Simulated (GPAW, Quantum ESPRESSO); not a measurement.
# Core-hole calculation of the O K edge in CrCuO2 (R-3m)

What does one-electron theory with a core hole give for the O K edge of CrCuO2 (R-3m)?

Calculated with GPAW 26.7.0; X-ray absorption from dipole matrix elements to empty bands, plane-wave PAW LDA+U.

**1. The starting structure**

Symmetry: R-3m, No. 166, trigonal system. The conventional cell has a = 2.973 Å, b = 2.973 Å, c = 17.100 Å, α = 90.00°, β = 90.00°, γ = 120.00°. Nearest to Cu lie 2 O at 1.85 Å. Nearest to Cr lie 6 O at 1.99 Å. Nearest to O lie 1 Cu at 1.85 Å and 3 Cr at 1.99 Å. Farther neighbours and most contacts between anions are not listed.

**2. The field without a hole**

The ground state comes first: it tells whether the system has a gap, which decides how the excited electron is treated.

Input file scf.py:

```python
import numpy as np
from ase import Atoms
from ase.parallel import parprint, paropen
from gpaw import GPAW, PW, FermiDirac, Mixer, MixerDif, setup_paths
from gpaw.test import gen
setup_paths.insert(0, '.')
gen('O', name='nch1s', xcname='LDA', corehole=(1, 0, 0), write_xml=True)
from gpaw.mpi import world
world.barrier()

atoms = Atoms('CuCrO2',
    cell=[[1.4867, 0.85834665, 5.7],
     [-1.4867, 0.85834665, 5.7],
     [0, -1.71669329, 5.7]],
    scaled_positions=[[0, 0, 0],
     [0.5, 0.5, 0.5],
     [0.89208, 0.89208, 0.89208],
     [0.10792, 0.10792, 0.10792]],
    magmoms=[1.0, -3.0, 0.0, 0.0],
    pbc=True)
atoms.calc = calc = GPAW(legacy_gpaw=True, mode=PW(500, force_complex_dtype=True), xc='LDA', setups={'Cr': ':d,3', 'Cu': ':d,5', 2: 'nch1s'},
    kpts={'size': (10, 10, 10), 'gamma': True}, occupations=FermiDirac(0.05),
    charge=0, mixer=MixerDif(0.05, 8, 50), maxiter=150,
    convergence={'density': 0.0001, 'eigenstates': 1e-6}, txt='scf.txt')
energy = atoms.get_potential_energy() + calc.get_reference_energy()
ef = calc.get_fermi_level()
out = dict(energy=energy, fermi=ef, forces=atoms.get_forces().tolist(), magmoms=atoms.get_magnetic_moments().tolist())
parprint(f'all-electron energy {energy:.4f} eV, Fermi level {ef:.4f} eV')
ev = np.array([[calc.get_eigenvalues(k, s) for k in range(len(calc.get_ibz_k_points()))] for s in range(calc.get_number_of_spins())])
out['homo'], out['lumo'], out['counts'] = ev[ev < ef].max(), ev[ev > ef].min(), sorted(set((ev < ef).sum((0, 2)).tolist()))
out['filled'] = (ev[:, 0] < ef).sum(1).tolist()
import json
with paropen('out.json', 'w') as f:
    json.dump(out, f)
```

Started as:

```bash
OMP_NUM_THREADS=1 mpirun -n 4 gpaw python scf.py
```

Numbers of over 12 decimals in the logs are rounded to 6 here.

The log of the run:

```text
Input parameters:
  convergence: {density: 0.0001,
                eigenstates: 1e-06}
  kpts: {gamma: True,
         size: (10, 10, 10)}
  maxiter: 150
  mixer: {backend: pulay,
          beta: 0.05,
          method: difference,
          nmaxold: 8,
          weight: 50}
  mode: {ecut: 500.0,
         force_complex_dtype: True,
         name: pw}
  occupations: {fixmagmom: False,
                name: fermi-dirac,
                width: 0.05}
  setups: {2: nch1s,
           Cr: :d,3,
           Cu: :d,5}

Initialize ...

[... PAW data sets ...]

Reference energy: -77533.596546  # eV

Spin-polarized calculation.
Initial magnetic moment: -2.000000

[... convergence settings ...]
Symmetries present (total): 2
  [... symmetry matrices ...]

1000 k-points: 10 x 10 x 10 Monkhorst-Pack grid + [1/20,1/20,1/20]
282 k-points in the irreducible part of the Brillouin zone
       k-points in crystal coordinates                weights
   0:     0.00000000    0.00000000    0.00000000          1/1000
   1:     0.00000000    0.00000000    0.10000000          2/1000
   2:     0.00000000    0.00000000    0.20000000          2/1000
   3:     0.00000000    0.00000000    0.30000000          2/1000
   4:     0.00000000    0.00000000    0.40000000          2/1000
   5:     0.00000000    0.00000000    0.50000000          1/1000
   6:     0.10000000   -0.10000000    0.00000000          2/1000
   7:     0.10000000   -0.10000000    0.10000000          4/1000
   8:     0.10000000   -0.10000000    0.20000000          4/1000
   9:     0.10000000   -0.10000000    0.30000000          4/1000
          ...
 281:     0.50000000    0.50000000    0.50000000          1/1000

Wave functions: Plane wave expansion
  Cutoff energy: 500.000 eV
  Number of coefficients (min, max): 1094, 1140
  Pulay-stress correction: 0.000000 eV/Ang^3 (de/decut=0.000000)
  Using FFTW library
  Wavefunction extrapolation:
    Improved wavefunction reuse through dual PAW basis

Occupation numbers: Fermi-Dirac:
  width: 0.0500  # eV

Eigensolver
   Davidson(niter=2)

Densities:
  Coarse grid: 32*32*32 grid
  Fine grid: 64*64*64 grid
  Total Charge: 0.000000

Density mixing:
  Method: difference
  Backend: pulay
  Linear mixing parameter: 0.05
  old densities: 8
  Width of damping distribution: 1.1
  Damping of long wavelength oscillations: 50

[... Hamiltonian set-up ...]
Number of atoms: 4
Number of atomic orbitals: 26
Number of bands in calculation: 23
Number of valence electrons: 29
Bands to converge: occupied

... initialized

Initializing position-dependent things.

Density initialized from atomic densities
Creating initial wave functions:
  23 bands from LCAO basis set

       O

       Cr

       O

       Cu

Atomic positions and initial magnetic moments

Positions:
   0 Cu     0.000000    0.000000    0.000000    ( 0.0000,  0.0000,  1.0000)
   1 Cr     0.000000    0.000000    8.550000    ( 0.0000,  0.0000, -3.0000)
   2 O      0.000000    0.000000   15.254568    ( 0.0000,  0.0000,  0.0000)
   3 O     -0.000000    0.000000    1.845432    ( 0.0000,  0.0000,  0.0000)

Unit cell:
           periodic     x           y           z      points  spacing
  1. axis:    yes    1.486700    0.858347    5.700000    32     0.0796
  2. axis:    yes   -1.486700    0.858347    5.700000    32     0.0796
  3. axis:    yes    0.000000   -1.716693    5.700000    32     0.0796

  Lengths:   5.952901   5.952901   5.952901
  Angles:   28.924700  28.924700  28.924700

Effective grid spacing dv^(1/3) = 0.1100

iter:   1   -31.348631                   -1.9946
iter:   2   -31.202968   -0.96  -1.10    -2.8318
iter:   3   -31.024684   -1.42  -1.14    -2.9814
iter:   4   -30.421668   -0.88  -1.20    -3.0044
iter:   5   -30.795785   -1.55  -1.56    -3.0012
iter:   6   -30.641250   -2.79  -1.37    -3.0008
iter:   7   -30.510457   -1.18  -1.50    -2.9999
iter:   8   -30.473864   -2.49  -2.03    -3.0001
iter:   9   -30.459827   -3.18  -2.20    -3.0000
iter:  10   -30.456442   -3.24  -2.65    -3.0000
iter:  11   -30.458014c  -3.67  -2.89    -3.0000
iter:  12   -30.457080c  -3.79  -2.89    -3.0000
iter:  13   -30.457294c  -4.43  -3.33    -3.0000
iter:  14   -30.457275c  -4.88  -3.67    -3.0000
iter:  15   -30.457287c  -5.13  -3.79    -3.0000
iter:  16   -30.457293c  -5.53  -3.86    -3.0000
iter:  17   -30.457272c  -5.74  -3.86    -3.0000
iter:  18   -30.457254c  -5.80  -3.94    -3.0000
iter:  19   -30.457251c  -6.19c -4.39c   -3.0000

Converged after 19 iterations.

Dipole moment: (-0.000000, 0.000000, -0.000000) |e|*Ang

Total magnetic moment: (0.000000, 0.000000, -3.000000)
Local magnetic moments:
   0 Cu ( 0.000000,  0.000000, -0.011538)
   1 Cr ( 0.000000,  0.000000, -2.845843)
   2 O  ( 0.000000,  0.000000,  0.021826)
   3 O  ( 0.000000,  0.000000,  0.021826)

Energy contributions relative to reference atoms: (reference = -77533.596546)

Kinetic:        +18.706496
Potential:      -22.984270
External:        +0.000000
XC:             -26.333054
Entropy (-ST):   -0.000000
Local:           +0.153576
SIC:             +0.000000
--------------------------
Free energy:    -30.457251
Extrapolated:   -30.457251

Spin contamination: 0.080741 electrons
Showing only first 2 kpts
                      Up                     Down
 Kpt  Band  Eigenvalues  Occupancy  Eigenvalues  Occupancy
  0    12      3.63912    1.00000      3.63801    1.00000
  0    13      7.91908    0.00000      3.63806    1.00000
  0    14      9.13426    0.00000      3.63863    1.00000
  0    15      9.13441    0.00000      3.76420    1.00000

  1    12      3.69397    1.00000      3.37757    1.00000
  1    13      8.06394    0.00000      3.78255    1.00000
  1    14      9.11321    0.00000      3.95733    1.00000
  1    15      9.29910    0.00000      4.12804    1.00000

Fermi level: 6.52392

Gap: 1.978 eV
Transition (v -> c):
  (s=1, k=248, n=15, [0.50, 0.20, -0.20]) -> (s=1, k=198, n=16, [0.40, 0.10, 0.40])
Direct/indirect transitions are different
Direct gap: 2.683 eV
Transition at: (s=1, k=245, n=15, [0.50, 0.10, 0.50])

Forces in eV/Ang:
  0 Cu    0.00000   -0.00000    0.00000
  1 Cr    0.00000    0.00000   -0.00000
  2 O     0.00000   -0.00406    0.13340
  3 O     0.00000    0.00406   -0.13340
Scalar-relativistic atomic LDA calculation for O (Oxygen, Z=8)
Core hole in 1s state (1s occupation: 2.0)
300 radial gridpoints.
|------------------------------------------------|
|------------------------------------------------|
[... the atom generator's iteration count ...]

Energy contributions:
-------------------------
Kinetic:      +74.266897
XC:            -7.772280
Potential:   -141.018865
-------------------------
Total:        -74.524248

state      eigenvalue         ekin         rmax
-----------------------------------------------
1s^2.0 :   -18.772897    28.821965        0.130
2s^2.0 :    -0.872866     3.204810        0.874
2p^4.0 :    -0.337925     2.553337        0.813
-----------------------------------------------
(units: Bohr and Hartree)

Generating PAW setup
Kinetic energy of the core from tauc = 57.689706
Cutoffs:
rc(s)=1.300
rc(p)=1.130
rc(d)=1.170
rc(vbar)=1.300
rc(comp)=1.260
rc(nct)=1.300

Kinetic energy of the core states: 57.643930
Charge: 0.0
Core electrons: 2.0
Valence electrons: 6.0
Pseudo-core charge: 0.000776
Shape function alpha=6.299
Pseudo-electron charge 5.666261
state    eigenvalue         norm
--------------------------------
2s(2) :    -0.872866     1.079797
*s    :     0.127134
2p(4) :    -0.337925     0.876472
*p    :     0.662075
*d    :     0.000000
--------------------------------

Diagonalizing with gridspacing h=0.050

state   all-electron     PAW
-------------------------------
2s:      -0.872866    -0.873954
2p:      -0.337925    -0.341740
*d:                    0.050276
*f:                    0.077289
-------------------------------
all-electron energy -77564.0538 eV, Fermi level 6.5239 eV
```

The job ended after 2.7 min (4 MPI ranks of Arm Neoverse V2, shared host; peak memory 0.5 GiB).

The mesh shows a gap of 1.98 eV, so the hole is first treated in a charged cell, without the excited electron.

Site moments (μB): -0.01, -2.85, 0.02, 0.02.

**3. Supercell without a hole, the energy reference**

The photon energy needs a difference of total energies, so the cell and mesh of the coming hole run are first run without a hole.

scf.py, as its differences from that of step 2:

```diff
@@ -10,14 +10,26 @@
 
-atoms = Atoms('CuCrO2',
-    cell=[[1.4867, 0.85834665, 5.7],
-     [-1.4867, 0.85834665, 5.7],
-     [0, -1.71669329, 5.7]],
+atoms = Atoms('Cu4Cr4O8',
+    cell=[[-2.9734, 5.15007987, 0],
+     [-2.9734, -5.15007987, 0],
+     [0, 3.43338658, 5.7]],
     scaled_positions=[[0, 0, 0],
+     [0, 0.5, 0],
+     [0.5, 0.5, 0],
+     [0.5, 0, 0],
      [0.5, 0.5, 0.5],
-     [0.89208, 0.89208, 0.89208],
-     [0.10792, 0.10792, 0.10792]],
-    magmoms=[1.0, -3.0, 0.0, 0.0],
+     [0.5, 0, 0.5],
+     [0, 0, 0.5],
+     [0, 0.5, 0.5],
+     [0.10792, 0.89208, 0.67624],
+     [0.10792, 0.39208, 0.67624],
+     [0.60792, 0.39208, 0.67624],
+     [0.60792, 0.89208, 0.67624],
+     [0.89208, 0.10792, 0.32376],
+     [0.89208, 0.60792, 0.32376],
+     [0.39208, 0.60792, 0.32376],
+     [0.39208, 0.10792, 0.32376]],
+    magmoms=[1.0, 1.0, 1.0, 1.0, -3.0, -3.0, -3.0, -3.0, 0.0, 0.0, 0.0, 0.0, 0.0, 0.0, 0.0, 0.0],
     pbc=True)
-atoms.calc = calc = GPAW(legacy_gpaw=True, mode=PW(500, force_complex_dtype=True), xc='LDA', setups={'Cr': ':d,3', 'Cu': ':d,5', 2: 'nch1s'},
-    kpts={'size': (10, 10, 10), 'gamma': True}, occupations=FermiDirac(0.05),
+atoms.calc = calc = GPAW(legacy_gpaw=True, mode=PW(500, force_complex_dtype=True), xc='LDA', setups={'Cr': ':d,3', 'Cu': ':d,5', 8: 'nch1s'},
+    kpts={'size': (3, 3, 3), 'gamma': True}, occupations=FermiDirac(0.02),
     charge=0, mixer=MixerDif(0.05, 8, 50), maxiter=150,
```

The log of the run:

```text
Input parameters:
  convergence: {density: 0.0001,
                eigenstates: 1e-06}
  kpts: {gamma: True,
         size: (3, 3, 3)}
  maxiter: 150
  mixer: {backend: pulay,
          beta: 0.05,
          method: difference,
          nmaxold: 8,
          weight: 50}
  mode: {ecut: 500.0,
         force_complex_dtype: True,
         name: pw}
  occupations: {fixmagmom: False,
                name: fermi-dirac,
[...]
2s(2) :    -0.872866     1.079797
*s    :     0.127134
2p(4) :    -0.337925     0.876472
*p    :     0.662075
*d    :     0.000000
--------------------------------

Diagonalizing with gridspacing h=0.050

state   all-electron     PAW
-------------------------------
2s:      -0.872866    -0.873954
2p:      -0.337925    -0.341740
*d:                    0.050276
*f:                    0.077289
-------------------------------
all-electron energy -310256.2173 eV, Fermi level 6.0620 eV
[key lines of the parts left out:]
Converged after 25 iterations.
Dipole moment: (0.000000, -0.000000, -0.000000) |e|*Ang
Free energy:   -121.831111
Fermi level: 6.06196
```

Run time: 77 s. Hardware: 4 MPI ranks; peak memory 0.35 GiB; 5.1 min of CPU time.

Reference energy: -310256.217 eV with the cores included.

[end of part 1 of 2]

[Banner, clock and machine lines of the logs are left out without a mark of their own.]

[Logs are printed without paths, hosts, clocks, repeated set-up lines and the standing remarks that a program may print on its own settings, such as how far it seeks lower states.]

[Hosts, paths, dates, database ids (printed as entryN), source tags and the programs' standing remarks are cut or masked in the printed files.]

[Lists of maxima count a maximum above −3 eV only where it reaches 4 % of the highest in the window and stands out from its surroundings by 2 % of it (1.5 % where it reaches 55 %); shoulders and weaker maxima are passed over, and of the rest the first, up to two pre-edge ones and the few strongest are named.]

[This study's Quantum ESPRESSO runs used version 7.5.]
